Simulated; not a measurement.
# Mn3InC: which magnetic order is lowest, part 2 of 2

Does Mn3InC prefer parallel or opposed moments?

Plane-wave spin-polarised DFT; first run at PBE; each input names its own settings.

So far, largest site moment (μB): step 2 (run 1 (ferro +++)) 1.84; step 3 (run 2 (antiferro q=(1/2,1/2,1/2) +−+−+−)) 1.63; step 4 (order 3, typed as antiferro q=(0,0,1/2) +−+−+−) 1.96.

## (5) Start 4: antiferro q=(0,0,1/2) +−+−−+

Level of this step: PBE; plane-wave spin-polarised DFT, collinear, PAW, self-consistent single point; PAW set soft_1.

A self-consistent run from these starting moments shows which magnetic state they lead to.

The cell is doubled to 10 atoms to hold this order.

input.yaml

```yaml
crystal:
  lattice:
    - [3.948665, 0.0, 0.0]
    - [0.0, 3.948665, 0.0]
    - [0.0, 0.0, 7.89733]
  atoms:
    - { symbol: Mn, position: [0.5, 0.0, 0.0], spin: 3.5 }
    - { symbol: Mn, position: [0.5, 0.0, 0.5], spin: -3.5 }
    - { symbol: Mn, position: [0.0, 0.0, 0.25], spin: 3.5 }
    - { symbol: Mn, position: [0.0, 0.0, 0.75], spin: -3.5 }
    - { symbol: Mn, position: [0.0, 0.5, 0.0], spin: -3.5 }
    - { symbol: Mn, position: [0.0, 0.5, 0.5], spin: 3.5 }
    - { symbol: In, position: [0.5, 0.5, 0.25] }
    - { symbol: In, position: [0.5, 0.5, 0.75] }
    - { symbol: C, position: [0.0, 0.0, 0.0] }
    - { symbol: C, position: [0.0, 0.0, 0.5] }
magnetization:
  spin_polarized: true
kpoints:
  mp_grid: { grid: [8, 8, 4] }
hamiltonian:
  xc: pbe
  pseudopotentials: { kind: paw, paw: { folder: soft_1 } }
scf:
  occupations: { method: fermi_dirac, width: 0.05 }
  lower_state_search: "off"
checkpoint:
  write: ground.run
  compress: false
  write_wavefunctions: false
  write_every: 100000
```

Command:

```bash
dft run input.yaml --threads 4 --pin off --max-ram 8192MiB --backend cpu --events-out ev --progress --plain --runs-dir out
```

Numbers of over 12 decimals in the logs are rounded to 6 here.

The program printed:

```text
[...]
Crystal: 10 atoms, lattice volume = 123.135 Å³
Basis set: ecut = 420 eV, 2435 PW (Γ)
Bands: 87, of which v1, the nominal top of the filled ones, is band 62 counted from 1 (61 counted from 0)
Symmetry: 8 space group operations
[...]
k-points: 45 of 256 (time reversal used)
[...]
Starting moments: Σ|m| = 21 μB on 6 of 10 sites
[...]
Free energy (F): -35090.331585 eV
[...]
Internal energy: -35090.258099 eV  (E = F + TS)
E sigma→0 (E₀):  -35090.294842 eV
Entropy (-TS):   -0.073486 eV (-7.349 meV/atom)
Fermi energy:    16.439403 eV
[...]
[key lines of the parts left out:]
SCF converged after 19 iterations
Magnetization: 0.0000 μB (62.0000 up, 62.0000 down)
```

Elapsed: 22 s, on 4 threads of Arm Neoverse V1, shared host; peak memory 0.85 GiB; 86 s of CPU time.

The run ends antiferromagnetic, with moments up to 2.11 μB, 14.3 meV an atom above the first run in free energy.

## (6) Order 5, typed as antiferro q=(0,1/2,1/2) +−+−+−

The cell is doubled to 10 atoms to hold this order.

This run holds the same structure in another cell (b 3.949 → 7.897 Å, c 7.897 → 5.584 Å, α 90.0 → 45.0°).

input.yaml, the sections that differ from step 5:

```yaml
crystal:
  lattice:
    - [3.948665, 0.0, 0.0]
    - [0.0, 7.89733, 0.0]
    - [0.0, 3.948665, 3.948665]
  atoms:
    - { symbol: Mn, position: [0.5, 0.0, 0.0], spin: 3.5 }
    - { symbol: Mn, position: [0.5, 0.5, 0.0], spin: -3.5 }
    - { symbol: Mn, position: [0.0, 0.75, 0.5], spin: 3.5 }
    - { symbol: Mn, position: [0.0, 0.25, 0.5], spin: -3.5 }
    - { symbol: Mn, position: [0.0, 0.25, 0.0], spin: 3.5 }
    - { symbol: Mn, position: [0.0, 0.75, 0.0], spin: -3.5 }
    - { symbol: In, position: [0.5, 0.0, 0.5] }
    - { symbol: In, position: [0.5, 0.5, 0.5] }
    - { symbol: C, position: [0.0, 0.0, 0.0] }
    - { symbol: C, position: [0.0, 0.5, 0.0] }
kpoints:
  mp_grid: { grid: [8, 4, 8] }
# magnetization, hamiltonian, scf, checkpoint: as in step 5
```

The program printed:

```text
[...]
Crystal: 10 atoms, lattice volume = 123.135 Å³
Basis set: ecut = 420 eV, 2441 PW (Γ)
Bands: 87, of which v1, the nominal top of the filled ones, is band 62 counted from 1 (61 counted from 0)
Symmetry: 4 space group operations
[...]
k-points: 65 of 256 (time reversal used)
[...]
Starting moments: Σ|m| = 21 μB on 6 of 10 sites
[...]
Free energy (F): -35090.417512 eV
[...]
Internal energy: -35090.333970 eV  (E = F + TS)
E sigma→0 (E₀):  -35090.375741 eV
Entropy (-TS):   -0.083542 eV (-8.354 meV/atom)
Fermi energy:    16.424958 eV
[...]
[key lines of the parts left out:]
SCF converged after 17 iterations
Magnetization: 0.0000 μB (62.0000 up, 62.0000 down)
```

It took 32 s on 4 threads; peak memory 1 GiB; 2.1 min of CPU time.

The run ends antiferromagnetic, with moments up to 2.20 μB, 5.69 meV an atom above the first run in free energy.

## (7) Run 6 (ferri ++−)

input.yaml, the sections that differ from step 6:

```yaml
crystal:
  lattice:
    - [3.948665, 0.0, 0.0]
    - [0.0, 3.948665, 0.0]
    - [0.0, 0.0, 3.948665]
  atoms:
    - { symbol: Mn, position: [0.5, 0.0, 0.0], spin: 3.5 }
    - { symbol: Mn, position: [0.0, 0.0, 0.5], spin: 3.5 }
    - { symbol: Mn, position: [0.0, 0.5, 0.0], spin: -3.5 }
    - { symbol: In, position: [0.5, 0.5, 0.5] }
    - { symbol: C, position: [0.0, 0.0, 0.0] }
kpoints:
  mp_grid: { grid: [8, 8, 8] }
# magnetization, hamiltonian, scf, checkpoint: as in step 6
```

The program printed:

```text
[...]
Crystal: 5 atoms, lattice volume = 61.567 Å³
Basis set: ecut = 420 eV, 1213 PW (Γ)
Bands: 44, of which v1, the nominal top of the filled ones, is band 31 counted from 1 (30 counted from 0)
Symmetry: 16 space group operations
[...]
k-points: 75 of 512
[...]
Starting moments: Σ|m| = 10.5 μB on 3 of 5 sites
[...]
Per-site moments (μB) at R_I (Å): [(1.386693, 0.81441215625), (1.386693, 0.81441215625), (-2.167566, 0.81441215625), (-0.024268, 1.151753), (-0.025126, 0.81441215625)]
Free energy (F): -17545.135137 eV
[...]
Internal energy: -17545.100509 eV  (E = F + TS)
E sigma→0 (E₀):  -17545.117823 eV
Entropy (-TS):   -0.034628 eV (-6.926 meV/atom)
Fermi energy:    16.372019 eV
[...]
[key lines of the parts left out:]
SCF converged after 19 iterations
Magnetization: 0.6139 μB (31.3069 up, 30.6931 down)
```

Wall time 9.9 s (4 threads); peak memory 0.56 GiB.

The run ends ferrimagnetic, with moments up to 2.17 μB, 20.4 meV an atom above the first run in free energy.

## (8) Energies of the orders

Lowest of the starts tried; no proof of the ground state. Ranking, by row:

```tsv
typed order	final state	order kept	energy over the lowest (meV an atom)	energy (meV a magnetic atom)	largest moment (μB)	net moment (μB a cell)	atoms
ferro +++	ferromagnetic	yes	0	0	1.837	5.965	5
antiferro q=(0,1/2,1/2) +-+-+-	antiferromagnetic	yes	5.695	9.491	2.202	0	10
antiferro q=(1/2,1/2,1/2) +-+-+-	antiferromagnetic	yes	9.235	15.39	1.626	0	10
antiferro q=(0,0,1/2) +-+-+-	antiferromagnetic	yes	9.84	16.4	1.958	0	10
antiferro q=(0,0,1/2) +-+--+	antiferromagnetic	yes	14.29	23.81	2.11	0	10
ferri ++-	ferrimagnetic	yes	20.42	34.03	2.168	0.614	5
```

## (9) Results

| Item | Value |
| --- | --- |
| lowest state found | ferromagnetic (typed ferro +++) |
| largest site moment in that state | 1.84 μB |
| net moment a cell in that state | 5.96 μB |
| next state | antiferromagnetic, 9.49 meV a magnetic atom higher |

**Reading.** Of the runs that finished, the ferromagnetic state from the start «ferro +++» lies lowest, with moments up to 1.84 μB, 9.5 meV a magnetic atom below the next, an antiferromagnetic state. The moment on Mn2 and its copies runs from 1.21 to 1.96 μB over the orders, so it hangs on the order, and a model of rigid spins is rough.

**Limits.** Only free energies at a smearing of 0.05 eV are compared; with states at the Fermi level the differences shift at zero width. Only 6 distinct collinear end states were compared; further patterns, canted and longer-period orders are not in the ranking. The cell is a computed entry of a database, at its computed volume; whether it is the phase that this substance takes at low temperature was not checked, so the results belong to this structure alone. The program's own search for lower states was off in the run that this rests on.

[Logs and program files are shortened in this print: banners, set-up blocks, solver, clock and traceback lines can be left out without a mark of their own.]

[Logs are printed without paths, hosts, clocks, repeated set-up lines and the standing remarks that a program may print on its own settings, such as how far it seeks lower states.]

[Hosts, paths, dates, database ids (printed as entryN), source tags and the programs' standing remarks are cut or masked in the printed files.]

[Where a cell is said to come from a database of computed structures, the database is the Materials Project.]
